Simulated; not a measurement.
## The hydrogen interstitial H_i (antibonding, by N) in Be3N2 (P6_3/mmc) at charge 0

One charge state (0) of a hydrogen interstitial in Be3N2 (P6_3/mmc), run in a cell of 120 host atoms with 1 H put in.

Program: an electronic-structure code. Level of theory: plane-wave PAW DFT, PBEsol and r2SCAN; relaxation and single points of a defect supercell. Results are calculated unless marked as measured.

Report form: the programs' logs are mostly left out.

### 1. The starting structure

The cell holds 121 atoms: 72 Be, 48 N and 1 H. Its edges and angles: a = 9.829 Å, b = 9.829 Å, c = 9.710 Å, α = 90.0°, β = 90.0°, γ = 120.0°. It derives from Be3N2 (space group P6_3/mmc). Nearest the centre at fractional (0.500, 0.771, 0.750): H121 at 0.00 Å, N118 at 1.03 Å, Be107 at 1.43 Å, Be48 at 1.43 Å, Be97 at 1.96 Å, Be94 at 1.96 Å, N60 at 2.01 Å, N89 at 2.01 Å.

The host's dielectric constants go in as inputs: (4.54, 4.54, 5.47) for the electrons alone, (11.71, 11.71, 32.82) with the ions, from a response run on this crystal (DFPT, PBEsol) at that run's own cell.

The cell's shortest repeat is 9.7 Å.

The total moment is held at 1 μB.

### 2. Relaxing the atoms, PBEsol

Each atom starts 0.05 Å or so off its site in a random direction: a symmetric start keeps its symmetry, and would miss off-centre moves and Jahn–Teller distortions. Forces are taken at one point at (¼, ¼, ¼). The electron count is odd, so at least one spin is unpaired; this run locks the moment at 1 μB.

Contents of q0_M1.relax/input.yaml:

```yaml
crystal:
  lattice:
    - [4.25594168, 2.45716908, 0.0]
    - [-4.25594168, 2.45716908, 0.0]
    - [0.0, 0.0, 9.71005664]
  atoms:
    - { symbol: Be, position: [0.0, 0.66666667, 0.07824696] }
    - { symbol: Be, position: [0.33333333, 0.33333333, 0.07824696] }
    - { symbol: Be, position: [0.66666667, 0.0, 0.07824696] }
    - { symbol: Be, position: [0.0, 0.33333333, 0.57824696] }
    - { symbol: Be, position: [0.33333333, 0.0, 0.57824696] }
    - { symbol: Be, position: [0.66666667, 0.66666667, 0.57824696] }
    - { symbol: Be, position: [0.0, 0.33333333, 0.92175304] }
    - { symbol: Be, position: [0.33333333, 0.0, 0.92175304] }
    - { symbol: Be, position: [0.66666667, 0.66666667, 0.92175304] }
    - { symbol: Be, position: [0.0, 0.66666667, 0.42175304] }
    - { symbol: Be, position: [0.33333333, 0.33333333, 0.42175304] }
    - { symbol: Be, position: [0.66666667, 0.0, 0.42175304] }
    - { symbol: Be, position: [0.0, 0.0, 0.25] }
    - { symbol: Be, position: [0.33333333, 0.66666667, 0.25] }
    - { symbol: Be, position: [0.66666667, 0.33333333, 0.25] }
    - { symbol: Be, position: [0.0, 0.0, 0.75] }
    - { symbol: Be, position: [0.33333333, 0.66666667, 0.75] }
    - { symbol: Be, position: [0.66666667, 0.33333333, 0.75] }
    - { symbol: "N", position: [0.0, 0.0, 0.0] }
    - { symbol: "N", position: [0.33333333, 0.66666667, 0.0] }
    - { symbol: "N", position: [0.66666667, 0.33333333, 0.0] }
    - { symbol: "N", position: [0.0, 0.0, 0.5] }
    - { symbol: "N", position: [0.33333333, 0.66666667, 0.5] }
    - { symbol: "N", position: [0.66666667, 0.33333333, 0.5] }
    - { symbol: "N", position: [0.0, 0.66666667, 0.25] }
    - { symbol: "N", position: [0.33333333, 0.33333333, 0.25] }
    - { symbol: "N", position: [0.66666667, 0.0, 0.25] }
    - { symbol: "N", position: [0.0, 0.33333333, 0.75] }
    - { symbol: "N", position: [0.33333333, 0.0, 0.75] }
    - { symbol: "N", position: [0.66666667, 0.66666667, 0.75] }
  supercell: [2, 2, 1]
  defects: [{ interstitial: { symbol: H, position: [0.5, 0.7713, 0.75] } }]
basis:
  ecutwfc: 420
  xc_grid: 2
hamiltonian:
  xc: pbesol
kpoints:
  mp_grid: { grid: [1, 1, 1], shift: [0.25, 0.25, 0.25] }
magnetization:
  spin_polarized: true
  initial_magnetization: 1
  spin_locking: { lock_magnetization: hard }
scf:
  occupations: { method: fixed }
  max_iter: 100
output:
  forces: true
  charged_corrections:
    epsilon: [4.54, 4.54, 5.47]
    static_epsilon: [11.71, 11.71, 32.82]
relax:
  f_tol: 0.02
  max_steps: 80
  random_displacement: { amplitude: 0.05, seed: 8479 }
checkpoint:
  write: "../q0_M1.relax.run"
  compress: false
  write_wavefunctions: true
  write_every: 100000
```

Started as:

```bash
dft run input.yaml --threads 4 --pin off --max-ram 7536MiB --backend cpu --events-out ev --progress --plain --runs-dir out
```

Wall time 7.5 min (4 threads of Arm Neoverse V1, shared host); peak memory 3 GiB.

The steps of the relaxation:

```csv
step,energy less that of the first step (eV),largest force component (eV/Å)
1,0.0000,3.9459
2,-2.2872,2.3664
3,-3.3425,0.2798
4,-3.4650,0.2596
5,-3.5294,0.0958
6,-3.5365,0.1165
7,-3.5386,0.0813
8,-3.5434,0.0883
9,-3.5514,0.2015
10,-3.5828,0.9076
11,-3.6379,0.8333
12,-3.6416,1.0569
13,-3.8582,0.6478
14,-4.0668,0.3409
15,-4.2025,0.3453
16,-4.2598,0.0759
17,-4.2642,0.0266
18,-4.2646,0.0030
```

The atoms that moved most (Å, from the sites as typed, ahead of the random displacement):

```csv
atom,dx,dy,dz,length
H121,-0.523,0.302,1.057,1.217
Be48,0.004,-0.014,-0.157,0.158
Be107,0.014,0.002,-0.156,0.157
Be76,-0.005,0.003,-0.154,0.154
Be45,0.004,-0.006,-0.101,0.102
Be104,0.008,0.000,-0.098,0.099
Be73,0.001,0.000,-0.096,0.096
N51,0.004,-0.028,0.078,0.083
```

The largest force component ends at 0.0030 eV/Å, within the tolerance of 0.02 eV/Å. The energy fell by 4.26 eV, counted from the randomly displaced start.

Neighbours of H121 at the end:

```csv
atom,distance (Å)
Be97,1.695
Be39,1.696
Be68,1.697
N118,1.983
N89,1.983
N60,1.984
Be76,2.046
Be107,2.046
Be48,2.048
```

### 3. Single point on the relaxed structure

The relaxed structure is kept and the sampling changed to a 2×2×2 shifted mesh. This run also reports how far each state near the gap is spread, and the spin density at the nuclei.

The sampling is now a 2×2×2 shifted mesh.

Contents of q0_M1.point/input.yaml:

```yaml
crystal:
  checkpoint: "../q0_M1.relax.run"
  host: checkpoint
basis:
  ecutwfc: 420
  xc_grid: 2
hamiltonian:
  xc: pbesol
kpoints:
  mp_grid: { grid: [2, 2, 2], shift: [0.5, 0.5, 0.5] }
magnetization:
  spin_polarized: true
  initial_magnetization: 1
  spin_locking: { lock_magnetization: hard }
scf:
  occupations: { method: fermi_dirac, width: 0.01 }
  max_iter: 100
output:
  forces: true
  eigenvalues: true
  charged_corrections:
    epsilon: [4.54, 4.54, 5.47]
    static_epsilon: [11.71, 11.71, 32.82]
    defect_position: [0.5, 0.7713, 0.75]
  eigenstates: { localisation: true }
  populations: true
  efg: {}
checkpoint:
  read: "../q0_M1.relax.run"
  write: "../q0_M1.point.run"
  compress: false
  write_wavefunctions: false
  write_every: 100000
```

Run time: 4.3 min. Hardware: 4 threads; peak memory 5.2 GiB; 16 min of CPU time.

Under PBEsol at a 2×2×2 shifted mesh the largest force component on this structure is 0.01 eV/Å.

States next to the filling edge at the first k-point, on the run's own zero (eigenstates.tsv). The participation number counts the atoms that a state is spread over, of 121; bands count from 0.

```csv
spin,band,energy (eV),occupation,participation,largest share on,share
down,186,7.228,1.00,63.0,N111,0.03
down,187,7.329,1.00,55.9,N30,0.03
down,188,7.407,1.00,61.2,N85,0.03
down,189,7.411,1.00,61.0,N57,0.04
down,190,7.424,1.00,59.0,N87,0.04
down,191,7.715,1.00,64.7,N115,0.02
down,192,10.051,0.00,6.9,H121,0.35
down,193,12.291,0.00,99.8,Be16,0.02
down,194,12.329,0.00,86.2,Be46,0.02
down,195,12.498,0.00,81.9,Be78,0.03
down,196,12.909,0.00,95.0,Be16,0.02
up,187,7.317,1.00,55.8,N30,0.03
up,188,7.398,1.00,60.6,N56,0.04
up,189,7.400,1.00,60.4,N85,0.03
up,190,7.413,1.00,58.5,N87,0.04
up,191,7.704,1.00,64.2,N57,0.03
up,192,9.007,1.00,7.6,H121,0.33
up,193,12.284,0.00,100.6,Be16,0.02
up,194,12.323,0.00,86.3,Be46,0.02
up,195,12.468,0.00,82.3,Be78,0.03
up,196,12.899,0.00,95.4,Be76,0.02
up,197,12.956,0.00,89.0,Be45,0.03
```

Under PBEsol at the first k-point of a 2×2×2 shifted mesh, the highest filled state is spin up, spread over 8 of 121 atoms, and the lowest empty one, 1.04 eV above it, is spin down, spread over 7 of 121 atoms.

Valence electrons by atom (Löwdin), nearest atoms first, with the excess over far atoms of the same element, which can also hold differences between inequivalent host sites (the log counts sites from 0):

```csv
atom,distance from the centre (Å),electrons,excess
N118,1.05,6.820,-0.014
H121,1.22,1.249,-
Be107,1.45,0.517,-0.002
Be48,1.45,0.517,-0.002
Be97,1.92,0.513,-0.007
Be94,2.01,0.520,0.000
N89,2.03,6.820,-0.014
N60,2.03,6.820,-0.014
```

The largest moments in the atoms' spheres: H121 0.35, N118 0.05, N89 0.05, N60 0.05, N110 0.04, N51 0.04 μB.

Isotropic hyperfine couplings from the contact spin densities (Fermi contact term with core polarisation, no dipolar part), the largest:

```csv
atom,isotope,distance from the centre (Å),contact spin density (e/Å³),A (MHz)
H121,1H,1.22,1.48,977.6
N110,14N,2.90,0.274,13.1
N79,14N,3.38,0.274,13.1
N51,14N,2.90,0.274,13.1
N118,14N,1.05,0.254,12.2
N60,14N,2.03,0.253,12.1
N89,14N,2.03,0.253,12.1
N109,14N,3.58,0.0969,4.6
N50,14N,4.34,0.0965,4.6
N81,14N,4.34,0.0956,4.6
```

### 4. Levels and charges at this geometry, r2SCAN

r2SCAN on the same structure is run to see how far the result rests on the functional, though not on the errors that semilocal functionals share; the sampling changes too, to one point at (¼, ¼, ¼), so differences hold both changes. This run also reports how far each state near the gap is spread, and the spin density at the nuclei.

The sampling is now one point at (¼, ¼, ¼).

Contents of q0_M1.r2scan/input.yaml:

```yaml
crystal:
  checkpoint: "../q0_M1.relax.run"
  host: checkpoint
basis:
  ecutwfc: 500
  xc_grid: 2
hamiltonian:
  xc: r2scan
kpoints:
  mp_grid: { grid: [1, 1, 1], shift: [0.25, 0.25, 0.25] }
magnetization:
  spin_polarized: true
  initial_magnetization: 1
  spin_locking: { lock_magnetization: hard }
scf:
  occupations: { method: fermi_dirac, width: 0.01 }
  max_iter: 100
output:
  forces: true
  eigenvalues: true
  charged_corrections:
    epsilon: [4.54, 4.54, 5.47]
    static_epsilon: [11.71, 11.71, 32.82]
    defect_position: [0.5, 0.7713, 0.75]
  eigenstates: { localisation: true }
  populations: true
  efg: {}
  band_densities: [{ bands: [v1, v1] }, { bands: [c1, c1] }]
  write_density: true
  write_potential: true
  volumetric_format: npy
checkpoint:
  write: "../q0_M1.r2scan.run"
  compress: false
  write_wavefunctions: false
  write_every: 100000
```

Run time: 2.3 min. Hardware: 4 threads; peak memory 3.6 GiB.

Under r2SCAN at one point at (¼, ¼, ¼) the largest force component on this structure is 0.05 eV/Å.

Under r2SCAN at one point at (¼, ¼, ¼), the highest filled state is spin up, spread over 8 of 121 atoms, and the lowest empty one, 1.90 eV above it, is spin down, spread over 6 of 121 atoms.

The largest moments in the atoms' spheres: H121 0.40, N89 0.05, N118 0.05, N60 0.05, N51 0.05, N110 0.05 μB.

Contact couplings A = (2/3) μ0 ge μB gN μN ρs / (2S h), for each element's most abundant magnetic isotope:

```csv
atom,isotope,distance from the centre (Å),contact spin density (e/Å³),A (MHz)
H121,1H,1.22,1.75,1159.4
N118,14N,1.05,0.340,16.3
N89,14N,2.03,0.340,16.3
N60,14N,2.03,0.339,16.2
N110,14N,2.90,0.328,15.7
```

Spin density in the bc plane at fractional x = 0.500, through the centre, with atoms of Be and N and H within 0.45 Å of it.

Ten even steps from '_' (-0.04 × 1e-1 e/Å³) to '@' (7.87 × 1e-1 e/Å³), each cell a mean:
```
______________________________________________________..
____________________________________________..::..______
__________________________________________..==%%++..____
____________________________________________==@@++..____
____________________________________________......______
______________________________________..________________
________________________________________________________
________________________________________________________
________________________________________________________
________________________________________________________
________________________________________________________
________________________________________________________
________________________________________________________
________________________________________________________
________________________________________________________
________________________________________________________
________________________________________________________
________________________________________________________
________________________________________________________
________________________________________________________
________________________________________________________
________________________________________________________
________________________________________________________
______________________________________________________..
```
Columns run along b (9.8 Å), rows up along c (9.7 Å). Atoms in or near the plane, at fractional coordinates: Be at (0.33, 0.08), Be at (0.17, 0.58), Be at (0.16, 0.92), Be at (0.33, 0.42), Be at (0.00, 0.24), Be at (0.00, 0.73), N at (0.00, 0.01), N at (0.00, 0.50), N at (0.33, 0.25), N at (0.17, 0.75), Be at (0.83, 0.08), Be at (0.66, 0.58), Be at (0.67, 0.92), Be at (0.83, 0.42) and more.

From the caveats of place-levels on the PBEsol run of this state at a 2×2×2 shifted mesh, each cut to its opening words:

- charge 0 (1 μB): the far atoms show a dipole or second moment of the defect's charge, for which the correction takes or leaves out 0.121 eV: further moments aren't read, and [...]

### 5. Summary of results

| Property | Result |
| --- | --- |
| charge | 0 |
| total moment | 1.00 μB, locked in the input |
| energy gained in the first finished relaxation of this state as set up | 4.26 eV, from the start as set up |
| largest displacement from the places given at the start (PBEsol) | 1.22 Å |
| neighbours of H121 (PBEsol) | Be 1.69, Be 1.70, Be 1.70, N 1.98, N 1.98, N 1.98 Å |
| highest filled state at the first k-point (PBEsol, 2×2×2 shifted mesh) | spin up, spread over 8 of 121 atoms |
| lowest empty state at the first k-point (PBEsol, 2×2×2 shifted mesh) | 1.04 eV above it, spin down, spread over 7 of 121 atoms |
| largest moment in an atom's sphere (PBEsol, 2×2×2 shifted mesh) | 0.35 μB on H121 |
| largest contact hyperfine coupling (PBEsol, 2×2×2 shifted mesh) | 978 MHz (1H, H121) |
| highest filled state at the first k-point (r2SCAN, one point at (¼, ¼, ¼)) | spin up, spread over 8 of 121 atoms |
| lowest empty state at the first k-point (r2SCAN, one point at (¼, ¼, ¼)) | 1.90 eV above it, spin down, spread over 6 of 121 atoms |
| largest moment in an atom's sphere (r2SCAN, one point at (¼, ¼, ¼)) | 0.40 μB on H121 |
| largest contact hyperfine coupling (r2SCAN, one point at (¼, ¼, ¼)) | 1159 MHz (1H, H121) |

In words: At charge 0 the cell relaxes by 4.26 eV from its start (a figure that depends in part on that start) in its first finished relaxation; after the last one (PBEsol) atoms stand up to 1.22 Å from the places given at the start; at the first k-point (PBEsol, 2×2×2 shifted mesh) the highest filled state is spread over 8 of 121 atoms and the lowest empty one lies 1.04 eV above it. place-levels (PBEsol) holds charge 0 at 1 μB, and puts (+1/0) at 3.35 eV (no change of the lowest state) and (0/−1) at 1.21 eV (no change of the lowest state) above the valence top, with a gap of 3.25 eV. The energy fell by 4.265 eV from the randomly displaced start; against the sites as typed, H121 ends farthest off, by 1.22 Å. H121 ends 1.22 Å from where it was put, so the defect's name tells the start alone. Limits (PBEsol results): PBEsol makes the gap too small and tends to spread out bound carriers.

[Logs are printed without paths, hosts, clocks, repeated set-up lines and the standing remarks that a program may print on its own settings, such as how far it seeks lower states.]

[Hosts, paths, dates, database ids (printed as entryN), source tags and the programs' standing remarks are cut or masked in the printed files.]

[A defect's name tells the site on which it was built; relaxed atoms can leave that site.]

[For some hosts the program warned that the k-mesh of the response run may be too coarse for force constants and the static dielectric constant; such warnings are not shown here.]
